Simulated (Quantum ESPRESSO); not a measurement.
# Magnetic state of ZrFe2 from several starts

Does ZrFe2 prefer parallel or opposed moments?

Main program and level: Quantum ESPRESSO 7.5; PBE; plane waves with GBRV 1.5 PBE potentials, no spin-orbit coupling.

### 1. The structure

The structure is cubic, space group Fd-3m (No. 227). The conventional cell has a = 7.087 Å, b = 7.087 Å, c = 7.087 Å, α = 90.00°, β = 90.00°, γ = 90.00°. Zr has 12 Fe at 2.94 Å and 4 Zr at 3.07 Å nearest. Nearest to Fe lie 6 Fe at 2.51 Å and 6 Zr at 2.94 Å. Farther neighbours are not listed.

The cell comes from the Crystallography Open Database.

### 2. Run 1, typed as ferro ++++

The signs are those of the starting moments on the seeded atoms, the atoms that are given a moment.

pw.in reads:

```
&CONTROL
  calculation = 'scf'
  prefix = 'pwscf'
  outdir = './tmp'
  pseudo_dir = './pseudo'
  disk_io = 'nowf'
/
&SYSTEM
  ibrav = 0
  celldm(1) = 8
  nat = 6
  ntyp = 2
  ecutwfc = 40
  ecutrho = 280
  nbnd = 62
  occupations = 'smearing'
  smearing = 'fd'
  degauss = 0.00367493
  nspin = 2
  starting_magnetization(1) = 0
  starting_magnetization(2) = 0.175
/
&ELECTRONS
  conv_thr = 1.2d-08
  electron_maxstep = 150
  mixing_beta = 0.3
/
ATOMIC_SPECIES
Zr     91.2240 zr_pbe_v1.uspp.F.UPF
Fe     55.8450 fe_pbe_v1.5.uspp.F.UPF
CELL_PARAMETERS alat
   0.0000000000000    0.8370305653264    0.8370305653264
   0.8370305653264    0.0000000000000    0.8370305653264
   0.8370305653264    0.8370305653264    0.0000000000000
ATOMIC_POSITIONS crystal
Zr      0.0000000000    0.0000000000    0.0000000000
Zr      0.2500000000    0.2500000000    0.2500000000
Fe      0.6250000000    0.6250000000    0.6250000000
Fe      0.1250000000    0.6250000000    0.6250000000
Fe      0.6250000000    0.6250000000    0.1250000000
Fe      0.6250000000    0.1250000000    0.6250000000
K_POINTS automatic
8 8 8 0 0 0
```

On the command line:

```
$ OMP_NUM_THREADS=1 mpirun -n 4 pw.x -nk 4 -in pw.in > pw.out
```

Log:

```text
Program PWSCF v.7.5 starts

     Message from routine setup:
     using ibrav=0 with symmetry is DISCOURAGED, use correct ibrav instead

     K-points division:     npool     =       4
     Subspace diagonalization in iterative solution of the eigenvalue problem:

     G-vector sticks info
     --------------------
     sticks:   dense  smooth     PW     G-vecs:    dense   smooth      PW
     Sum        1735     979    301                47591    20395    3383

     Using Slab Decomposition

     bravais-lattice index     =            0
     lattice parameter (alat)  =       8.0000  a.u.
     unit-cell volume          =     600.5151 (a.u.)^3
     number of atoms/cell      =            6
     number of atomic types    =            2
     number of electrons       =        88.00
     number of Kohn-Sham states=           62
     kinetic-energy cutoff     =      40.0000  Ry
     charge density cutoff     =     280.0000  Ry
     scf convergence threshold =      1.2E-08
     mixing beta               =       0.3000
     number of iterations used =            8  plain     mixing
     Exchange-correlation=  SLA  PW   PBX  PBC
                           (   1   4   3   4   0   0   0)

     celldm(1)=   8.000000  celldm(2)=   0.000000  celldm(3)=   0.000000
     celldm(4)=   0.000000  celldm(5)=   0.000000  celldm(6)=   0.000000

     crystal axes: (cart. coord. in units of alat)
               a(1) = (   0.000000   0.837031   0.837031 )
               a(2) = (   0.837031   0.000000   0.837031 )
               a(3) = (   0.837031   0.837031   0.000000 )

     reciprocal axes: (cart. coord. in units 2 pi/alat)
               b(1) = ( -0.597350  0.597350  0.597350 )
               b(2) = (  0.597350 -0.597350  0.597350 )
               b(3) = (  0.597350  0.597350 -0.597350 )

     PseudoPot. # 1 for Zr read from file:
     zr_pbe_v1.uspp.F.UPF
     Pseudo is Ultrasoft + core correction, Zval = 12.0
     Generated by new atomic code, or converted to UPF format
     Using radial grid of  887 points,  6 beta functions with:
                l(1) =   0
                l(2) =   0
                l(3) =   1
                l(4) =   1
                l(5) =   2
                l(6) =   2
     Q(r) pseudized with  6 coefficients,  rinner =    1.200   1.200   1.200
                                                       1.200   1.200

     PseudoPot. # 2 for Fe read from file:
     fe_pbe_v1.5.uspp.F.UPF
     Pseudo is Ultrasoft + core correction, Zval = 16.0
     Generated by new atomic code, or converted to UPF format
     Using radial grid of  861 points,  6 beta functions with:
                l(1) =   0
                l(2) =   0
                l(3) =   1
                l(4) =   1
                l(5) =   2
                l(6) =   2
     Q(r) pseudized with  8 coefficients,  rinner =    1.000   1.000   1.000
                                                       1.000   1.000

     atomic species   valence    mass     pseudopotential
     Zr               12.00    91.22400     Zr( 1.00)
     Fe               16.00    55.84500     Fe( 1.00)

     Starting magnetic structure
     atomic species   magnetization
     Zr              0.000
     Fe              0.175

     48 Sym. Ops., with inversion, found (24 have fractional translation)

   Cartesian axes

     site n.     atom                  positions (alat units)
         1        Zr     tau(   1) = (   0.0000000   0.0000000   0.0000000  )
         2        Zr     tau(   2) = (   0.4185153   0.4185153   0.4185153  )
         3        Fe     tau(   3) = (   1.0462882   1.0462882   1.0462882  )
         4        Fe     tau(   4) = (   1.0462882   0.6277729   0.6277729  )
         5        Fe     tau(   5) = (   0.6277729   0.6277729   1.0462882  )
         6        Fe     tau(   6) = (   0.6277729   1.0462882   0.6277729  )

     number of k points=    29  Fermi-Dirac smearing, width (Ry)=  0.0037
                       cart. coord. in units 2pi/alat
        k(    1) = (   0.0000000   0.0000000   0.0000000), wk =   0.0019531
        k(    2) = (   0.0746687   0.0746687  -0.0746687), wk =   0.0156250
        k(    3) = (   0.1493374   0.1493374  -0.1493374), wk =   0.0156250
        k(    4) = (   0.2240062   0.2240062  -0.2240062), wk =   0.0156250
        k(    5) = (  -0.2986749  -0.2986749   0.2986749), wk =   0.0078125
        [... 24 further k-points ...]

     Dense  grid:    47591 G-vectors     FFT dimensions: (  60,  60,  60)

     Smooth grid:    20395 G-vectors     FFT dimensions: (  40,  40,  40)

     Check: negative core charge=   -0.000041
     Generating pointlists ...
     new r_m :   0.2863 (alat units)  2.2903 (a.u.) for type    1
     new r_m :   0.2441 (alat units)  1.9532 (a.u.) for type    2

     Initial potential from superposition of free atoms

     starting charge      83.9957, renormalised to      88.0000

     negative rho (up, down):  6.308E-02 6.315E-02
     Starting wfcs are   78 randomized atomic wfcs

     Self-consistent Calculation

     iteration #  1     ecut=    40.00 Ry     beta= 0.30
     Davidson diagonalization with overlap
     ethr =  1.00E-02,  avg # of iterations =  2.1

     negative rho (up, down):  6.203E-02 6.206E-02

     total energy              =   -1199.07279218 Ry
     estimated scf accuracy    <       4.40821479 Ry

     total magnetization       =     7.32 Bohr mag/cell
     absolute magnetization    =     8.61 Bohr mag/cell

     iteration #  2     ecut=    40.00 Ry     beta= 0.30
     Davidson diagonalization with overlap
     ethr =  5.01E-03,  avg # of iterations =  2.0

     negative rho (up, down):  6.193E-02 6.197E-02

     total energy              =   -1199.13231454 Ry
     estimated scf accuracy    <       5.42355855 Ry

     total magnetization       =     5.81 Bohr mag/cell
     absolute magnetization    =     7.35 Bohr mag/cell

     iteration #  3     ecut=    40.00 Ry     beta= 0.30
     Davidson diagonalization with overlap
     ethr =  5.01E-03,  avg # of iterations =  1.1

     negative rho (up, down):  6.182E-02 6.169E-02

     total energy              =   -1199.69056911 Ry
     estimated scf accuracy    <       1.01670266 Ry

     total magnetization       =     7.28 Bohr mag/cell
     absolute magnetization    =     9.22 Bohr mag/cell

     [... further iterations left out ...]

     iteration # 11     ecut=    40.00 Ry     beta= 0.30
     Davidson diagonalization with overlap
     ethr =  4.04E-08,  avg # of iterations =  2.0

     negative rho (up, down):  6.243E-02 6.148E-02

     total energy              =   -1199.82200325 Ry
     estimated scf accuracy    <       0.00001301 Ry

     total magnetization       =     6.40 Bohr mag/cell
     absolute magnetization    =     9.88 Bohr mag/cell

     iteration # 12     ecut=    40.00 Ry     beta= 0.30
     Davidson diagonalization with overlap
     ethr =  1.48E-08,  avg # of iterations =  1.8

     negative rho (up, down):  6.243E-02 6.147E-02

     total energy              =   -1199.82200526 Ry
     estimated scf accuracy    <       0.00000431 Ry

     total magnetization       =     6.41 Bohr mag/cell
     absolute magnetization    =     9.90 Bohr mag/cell

     iteration # 13     ecut=    40.00 Ry     beta= 0.30
     Davidson diagonalization with overlap
     ethr =  4.89E-09,  avg # of iterations =  1.9

     negative rho (up, down):  6.242E-02 6.147E-02

     total energy              =   -1199.82200599 Ry
     estimated scf accuracy    <       0.00000001 Ry

     total magnetization       =     6.41 Bohr mag/cell
     absolute magnetization    =     9.90 Bohr mag/cell

     iteration # 14     ecut=    40.00 Ry     beta= 0.30
     Davidson diagonalization with overlap
     ethr =  1.54E-11,  avg # of iterations =  3.9

     negative rho (up, down):  6.242E-02 6.147E-02

     Magnetic moment per site  (integrated on atomic sphere of radius R)
     atom   1 (R=0.286)  charge=  9.7859  magn= -0.4734
     atom   2 (R=0.286)  charge=  9.7859  magn= -0.4734
     atom   3 (R=0.244)  charge= 14.4722  magn=  2.0272
     atom   4 (R=0.244)  charge= 14.4722  magn=  2.0272
     atom   5 (R=0.244)  charge= 14.4722  magn=  2.0272
     atom   6 (R=0.244)  charge= 14.4722  magn=  2.0272

     End of self-consistent calculation

     [... lines left out ...]
     the Fermi energy is    16.7962 ev

!    total energy              =   -1199.82200602 Ry
     estimated scf accuracy    <          6.2E-09 Ry
     smearing contrib. (-TS)   =      -0.00262518 Ry
     internal energy E=F+TS    =   -1199.81938084 Ry

     The total energy is F=E-TS. E is the sum of the following terms:
     one-electron contribution =    -604.98891062 Ry
     hartree contribution      =     348.74073737 Ry
     xc contribution           =    -152.27232197 Ry
     ewald contribution        =    -791.29888562 Ry

     total magnetization       =     6.41 Bohr mag/cell
     absolute magnetization    =     9.91 Bohr mag/cell

     convergence has been achieved in  14 iterations

=------------------------------------------------------------------------------=
   JOB DONE.
=------------------------------------------------------------------------------=
```

Run time: 83 s. Hardware: 4 MPI ranks of Intel Xeon Platinum 8259CL at 2.50GHz (Skylake/Cascade Lake), shared host; peak memory 0.7 GiB; 5.5 min of CPU time.

Spin moment in the atom's sphere by atom:

```
atom  spin moment in the atom's sphere (μB)
 Zr1                                  -0.47
 Zr2                                  -0.47
 Fe3                                   2.03
 Fe4                                   2.03
 Fe5                                   2.03
 Fe6                                   2.03
```

Read from the output:

```
smearing term TS       : 0.03572 eV
magnetization          : 6.41 μB
absolute magnetization : 9.905 μB
final state            : ferrimagnetic
```

Spin density in the ac plane of a cell with a along [110], b along [-110] and c along [001] of the cube at fractional y = 0.000, with atoms of Zr and Fe within 0.2 Å of it.

Ten even steps from '0' (-0.1 e/Å³) to '9' (4.1 e/Å³), each cell a mean:
```
0000000000000000000000000000
0000000000000000000000000000
0000000000000000000000000000
0000000000000000000000000000
0000000000000000000000000000
0000000000000000000000000000
0000000000000000000000000000
0000000000000000000000000000
0000000000000000000000000000
0000000000000000000000000000
0000000000000000000000000000
0000000000000000000000000000
0000000000000000000000000000
0000000000000000000000000000
0001000000100000010000001000
0026410002640000264100026400
0039610003971000396100039710
0024300001430000243000014300
0000000000000000000000000000
```
Columns run along a (10.0 Å), rows up along c (7.1 Å), edges of the conventional cell, whose origin can differ from the input's. Atoms in or near the plane, at fractional coordinates: Zr at (0.00, 0.50), Zr at (0.50, 0.50), Zr at (0.25, 0.75), Zr at (0.75, 0.75), Fe at (0.13, 0.13), Fe at (0.62, 0.13), Fe at (0.38, 0.12), Fe at (0.87, 0.12).

Valence density in the ac plane of a cell with a along [110], b along [-110] and c along [001] of the cube at fractional y = 0.000, with atoms of Zr and Fe within 0.2 Å of it. It is the smooth field of the valence electrons, not physical close to the nuclei.

Ten steps, logarithmic in the rise over the least value, from '_' (-1 e/Å³) to '@' (22 e/Å³), each cell a mean:
```
========================================================
========================================================
============++++++======================++++++==========
==========********++==================********++========
==========**++__**++==================**++__**++========
==========********++==================********++========
============++++++======================++++++==========
**++====================++****++====================++**
****++==================********++==================****
::**++==================**++::**++==================**++
****++==================++******++==================++**
++++======================++++++======================++
========================================================
========================================================
====++**++========++**++========++**++========++**++====
==++##@@%%**====++##@@%%**====++##@@%%**====++##@@%%**==
==++%%@@@@**====++%%@@@@**====++%%@@@@**====++%%@@@@**==
====##%%%%++======##%%%%++======##%%%%++======##%%%%++==
======++++==========++++==========++++==========++++====
```
Columns run along a (10.0 Å), rows up along c (7.1 Å), edges of the conventional cell, whose origin can differ from the input's. Atoms in or near the plane, at fractional coordinates: Zr at (0.00, 0.50), Zr at (0.50, 0.50), Zr at (0.25, 0.75), Zr at (0.75, 0.75), Fe at (0.13, 0.13), Fe at (0.62, 0.13), Fe at (0.38, 0.12), Fe at (0.87, 0.12).

(Part 1 of 2 ends here.)

[Logs and program files are shortened in this print: banners, set-up blocks, solver, clock and traceback lines can be left out without a mark of their own.]

[Logs are printed without paths, hosts, clocks, repeated set-up lines and the standing remarks that a program may print on its own settings, such as how far it seeks lower states.]

[Hosts, paths, dates, database ids (printed as entryN), source tags and the programs' standing remarks are cut or masked in the printed files.]

[Where a cell is said to come from a database of computed structures, the database is the Materials Project.]
